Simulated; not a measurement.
# CaF2 (Fm-3m): how ε∞ follows the gap

The empty bands of CaF2 (Fm-3m) are shifted up rigidly by Δ, and ε∞ is computed for each shift.

Cell: a, b, c = 3.862, 3.862, 3.862 Å (primitive vectors), 3 atoms.

Method: PBE, independent particles, k-mesh 8×8×8 with interpolation inside its cells, Gaussian parameter 0.1 eV.

Launch of the response step: `dft run input.yaml --threads 4 --pin off --max-ram 8192MiB --backend cpu --events-out ev --progress --plain --runs-dir out`. The series took 26 s in all, on 4 threads of Arm Neoverse V1, on a shared host.

| Δ (eV) | ε∞ |
| --- | --- |
| 0.00 | 2.371 |
| 0.40 | 2.334 |
| 0.80 | 2.299 |
| 1.20 | ? |
| 1.60 | 2.235 |
| 2.00 | 2.206 |

With one effective transition at E₀ and fixed dipole strength, ε∞ − 1 = A/(E₀ + Δ), so 1/(ε∞ − 1) is linear in Δ.

Working, on the rows shown:

| x = Δ (eV) | y = 1/(ε∞ − 1) |
| --- | --- |
| 0 | 0.729395 |
| 0.4 | 0.749625 |
| 0.8 | 0.769823 |
| 1.6 | 0.809717 |
| 2 | 0.829187 |

Means: x̄ = 0.96, ȳ = 0.77755. Σ(x − x̄)(y − ȳ) = 0.1374, Σ(x − x̄)² = 2.752. Slope = 0.1374 / 2.752 = 0.04992; intercept = ȳ − slope · x̄ = 0.72962. Turned back into ε∞, the line misses the rows shown by at most 0.00044.

Problem. Predict the last column of the withheld row from the fit.

Solution. At x = 1.2 the line gives y = 0.78953, that is 2.267. The run gave 2.266, so the interpolation is off by 0.00057, 0.3 % of the range in the table.

Refitted with all rows, the slope is 0.04995 and the intercept 0.72966. These give E₀ = intercept/slope = 14.6 eV, far above the least direct gap of 7.56 eV: most of the screening comes from transitions well over the edge. Over the first step ε∞ falls by 4 % per eV. Excitons are left out and so are local fields; PBE gaps are as a rule too small.
